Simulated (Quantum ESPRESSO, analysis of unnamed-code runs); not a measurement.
# Vibrations at H_i in LaOF (P4/nmm) from displaced atoms (Quantum ESPRESSO), part 2 of 2

Aim: the highest vibrational modes at H_i in LaOF (P4/nmm), charge 0, from forces under small displacements. Model: a cell of 48 host atoms with 1 H put in.

Quantum ESPRESSO 7.5; Quantum ESPRESSO plane-wave DFT, LDA, GBRV 1.5 LDA potentials; relaxation and finite-displacement force constants of a defect supercell.

So far: Starting point; Relaxation.

**2. Relaxation (continued)**

Level of this step: Quantum ESPRESSO plane-wave DFT, LDA, GBRV 1.5 LDA potentials; relaxation of all atoms of a defect supercell at fixed charge in a uniform background (Quantum ESPRESSO).

Step by step (22 of 45):

```csv
step,energy less that of the first step (eV)
0,0.0000
2,-5.6285
4,-6.0483
6,-6.4017
8,-6.4809
10,-6.5470
13,-6.6498
15,-6.7747
17,-6.9174
19,-7.0359
21,-7.0875
23,-7.1268
25,-7.1559
27,-7.1766
29,-7.1946
31,-7.2073
34,-7.2173
36,-7.2206
38,-7.2222
40,-7.2231
42,-7.2235
44,-7.2237
```

The atoms that moved most (Å):

```csv
atom,dx,dy,dz,length
H49,0.074,-0.876,-0.533,1.028
La19,-0.200,0.186,0.195,0.336
La32,0.185,-0.162,-0.137,0.282
O10,0.166,0.161,0.027,0.233
F17,0.046,0.149,0.084,0.178
F18,-0.125,-0.056,0.079,0.158
O45,-0.135,-0.068,0.029,0.154
F5,-0.047,0.098,0.026,0.112
```

First to last step the energy falls by 7.224 eV; the largest move, 1.03 Å, is that of H49.

**3. Displaced atoms**

Forces at +u and −u give one row of force constants by a central difference; the threshold is tighter, since small differences of forces are read.

3 atoms, the light atom and those nearest to it (O10, O45 and H49) are moved by ±0.015 Å along x, y and z, one at a time: 18 runs. The first:

File pw.in:

```
&CONTROL
  calculation = 'scf'
  prefix = 'pwscf'
  outdir = './tmp'
  pseudo_dir = './pseudo'
  tprnfor = .true.
  disk_io = 'low'
/
&SYSTEM
  ibrav = 0
  A = 8.00967598
  nat = 49
  ntyp = 4
  ecutwfc = 45
  ecutrho = 360
  nbnd = 201
  occupations = 'smearing'
  smearing = 'fd'
  degauss = 0.00073499
  nspin = 2
  starting_magnetization(1) = 0.0455
  starting_magnetization(2) = 0.0833
  starting_magnetization(3) = 0.0714
  starting_magnetization(4) = 0.5
  tot_magnetization = 1
  nosym = .true.
/
&ELECTRONS
  conv_thr = 1d-09
  electron_maxstep = 100
  mixing_beta = 0.3
  startingpot = 'file'
  startingwfc = 'file'
/
ATOMIC_SPECIES
La   138.9055 la_lda_v1.uspp.F.UPF
O     15.9990 o_lda_v1.2.uspp.F.UPF
F     18.9984 f_lda_v1.4.uspp.F.UPF
H      1.0080 h_lda_v1.4.uspp.F.UPF
CELL_PARAMETERS alat
   0.9999999996    0.0000000000    0.0000000000
   0.0000000000    0.9999999996    0.0000000000
   0.0000000000    0.0000000000    1.4270707491
ATOMIC_POSITIONS alat
La     0.2477704734   -0.0004448594    0.5127004221
La    -0.0019771484    0.2511892562    0.2049941952
[... 7 atom lines left out ...]
O      0.2710735062    0.2709538116    1.0736232026
[... 8 atom lines left out ...]
La     0.2221380087    0.5276192496    1.2509999053
[... 2 atom lines left out ...]
O      0.2530628776    0.7544905655    1.0716171437
[... 19 atom lines left out ...]
F      0.4930664925    0.5066320525    0.0021655630
[... 2 atom lines left out ...]
O      0.4849571843    0.4877154342    1.0745448361
[... 3 atom lines left out ...]
H      0.3885762200    0.3901222579    1.0783036541
K_POINTS gamma
```

On the command line:

```console
OMP_NUM_THREADS=1 mpirun -n 4 pw.x -in pw.in > pw.out
```

The log of the run:

```text
[shortened: banners, details of potentials and solvers, and blank lines are left out]
[banner, memory and clock lines left out]
     gamma-point specific algorithms are used
     one sub-group per band group will be used
     bravais-lattice index     =            0
     lattice parameter (alat)  =      15.1361  a.u.
     unit-cell volume          =    4948.6524 (a.u.)^3
     number of atoms/cell      =           49
     number of atomic types    =            4
     number of electrons       =       385.00 (up: 193.00, down: 192.00)
     number of Kohn-Sham states=          201
     kinetic-energy cutoff     =      45.0000  Ry
     charge density cutoff     =     360.0000  Ry
     scf convergence threshold =      1.0E-09
     mixing beta               =       0.3000
     number of iterations used =            8  plain     mixing
     Exchange-correlation=  SLA  PZ   NOGX NOGC
                           (   1   1   0   0   0   0   0)
     crystal axes: (cart. coord. in units of alat)
[...]
total energy              =   -2938.69301632 Ry
     estimated scf accuracy    <       0.02660185 Ry
     total magnetization       =     1.00 Bohr mag/cell
[...]
iteration # 11     ecut=    45.00 Ry     beta= 0.30
[...]
k = 0.0000 0.0000 0.0000 ( 12586 PWs)   bands (ev):
   -21.0801 -21.0029 -20.8893 -20.8555 -20.8474 -20.7823 -20.7720 -20.7489
[...]
k = 0.0000 0.0000 0.0000 ( 12586 PWs)   bands (ev):
   -21.0654 -20.9762 -20.8685 -20.8420 -20.8298 -20.7635 -20.7586 -20.7381
[...]
the spin up/dw Fermi energies are    13.0434    9.3962 ev
!    total energy              =   -2938.69234000 Ry
     estimated scf accuracy    <          3.0E-10 Ry
[...]
total magnetization       =     1.00 Bohr mag/cell
     absolute magnetization    =     1.02 Bohr mag/cell
     convergence has been achieved in  11 iterations
     Forces acting on atoms (cartesian axes, Ry/au):
     atom    1 type  1   force =     0.00034901   -0.00005297    0.00008763
[...]
Total force =     0.008033     Total SCF correction =     0.000056
```

Hardware: 4 MPI ranks of Intel Xeon 6975P-C (Granite Rapids), shared host.

Force on H49 when it is itself moved (eV/Å):

```csv
move,Fx,Fy,Fz
−x,0.1215,-0.0068,-0.0470
+x,-0.1314,-0.0011,0.0661
−y,-0.0106,0.1272,0.0567
+y,-0.0049,-0.1303,-0.0368
−z,-0.0564,0.0508,0.1154
+z,0.0566,-0.0428,-0.0965
```

**4. The modes**

The force constants among the moved atoms are symmetrised, corrected on the diagonal by the sum over all atoms, weighted by the masses and diagonalised.

Frequencies (cm⁻¹): 246, 286, 295, 336, 370, 506, 919, 1608, 1864.

The highest, neighbours within 1.3 cm⁻¹ together:

```csv
mode (cm⁻¹),modes,mostly on,share
1864,1,H49,1.00
1608,1,H49,0.86
919,1,H49,0.92
506,1,2 O atoms,0.91
370,1,2 O atoms,0.99
336,1,2 O atoms,1.00
295,1,2 O atoms,1.00
286,1,2 O atoms,0.93
```

With one mass changed (modes that lie mostly on that atom and can be followed):

```csv
atom,new mass (u),mode (cm⁻¹),with the new mass (cm⁻¹),old over new
H49,2.014,1864,1322,1.410
H49,2.014,1608,1219,1.319
H49,2.014,919,677,1.357
```

**5. What came out**

```
atoms displaced      : 3
highest modes        : 1864, 1608, 919, 506 cm⁻¹
highest mode lies on : H49, share 1.00
```

In words: The highest mode lies at 1864 cm⁻¹, with a share of 1.00 on H49. In the relaxed cell the nearest neighbours of H49 are O45 at 1.10 Å, O10 at 1.35 Å and La32 at 2.19 Å. Whether the electrons beyond those of H⁺ bind to the hydrogen or fill the cell's lowest conduction state wasn't tested here. A mass of 2.01 u on H49 moves the 1864 cm⁻¹ mode to 1322 cm⁻¹, a ratio of 1.410 against 1.414 for the atom alone on a fixed wall. The host's spectrum isn't part of this session; modes inside it are discrete here only because the other atoms are held. Limits: harmonic modes at zero temperature, one cell at the zone centre, and LDA's own bond lengths, which move frequencies by a few per cent; hydrogen in a bridge or a short hydrogen bond is strongly anharmonic, and modes on the outer displaced atoms depend on the cut.

[Logs are printed without paths, hosts, clocks, repeated set-up lines and the standing remarks that a program may print on its own settings, such as how far it seeks lower states.]

[Hosts, paths, dates, database ids (printed as entryN), source tags and the programs' standing remarks are cut or masked in the printed files.]
